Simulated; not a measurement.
Consider LiTaO3 (R3c).

```xyz
10
Lattice="2.5770 1.4878 4.5943 -2.5770 1.4878 4.5943 0.0000 -2.9757 4.5943" Properties=species:S:1:pos:R:3 pbc="T T T"
Li    0.0000    0.0000    3.8703
Li    0.0000    0.0000   10.7618
Ta    0.0000    0.0000    0.0124
Ta    0.0000    0.0000    6.9039
O    -0.6299   -1.4430    5.5564
O     1.5647    0.1760    5.5564
O    -0.9348    1.2670    5.5564
O    -1.6422   -0.2208    7.8536
O     0.6299    1.5326    7.8536
O     1.0123   -1.3118    7.8536
```

The cell and positions come from the Crystallography Open Database and are kept as given unless a step says otherwise. Spin-orbit coupling is left out unless a run names it. PAW set soft_2, made with PBE.

Gaps computed with an electronic-structure code without a self-energy: LDA 3.77 eV and LDA+SOC 3.66 eV.

**Question.** What gap should G0W0 on LDA give (4×4×4 mesh, 579 empty bands, screening to 180 eV, default PAW files)?

About 5.51 eV: on its mesh the run moves the gap from 3.80 eV by +1.74 eV, and the mesh misses the edges by 0.02 eV. Spin-orbit coupling is not in that value; its −0.12 eV at the LDA level would bring it to about 5.40 eV. Bands and cutoff are finite, so the gap is not at the basis limit. The miss can reach some tenths of an eV and take either sign; the mesh is an error of its own. The many-body steps are scalar-relativistic: spin-orbit coupling is not in them.

Wall times of the underlying runs (LiTaO3, 10 atoms, cutoff 420 eV), all on 1 × NVIDIA H100 80GB HBM3 (shared by up to 6 runs) with 3 threads of AMD EPYC 7R13 (Zen 3), shared host:

| run | level | k-mesh | empty bands | screening cutoff | frequencies | wall time |
| --- | --- | --- | --- | --- | --- | --- |
| SCF and bands | LDA | 6×6×6 | – | – | – | 8.1 s |
| G0W0 | LDA | 4×4×4 | 579 | 180 eV | contour deformation | 72 s |
| SCF and bands | LDA, spin-orbit | 6×6×6 | – | – | – | 7 s |

[Paths, hosts, dates, memory and timing lines, banners, echoed tables and standing remarks are left out of the program output.]

[Logs are printed without paths, hosts, clocks, repeated set-up lines and the standing remarks that a program may print on its own settings, such as how far it seeks lower states.]

[Runs of the session that timed out or met a known fault of the program may be left out.]

[Cells called generated may have been cut or substituted from an entry of the Crystallography Open Database or the Materials Project.]

[Hosts, paths, dates, database ids (printed as entryN), source tags and the programs' standing remarks are cut or masked in the printed files.]
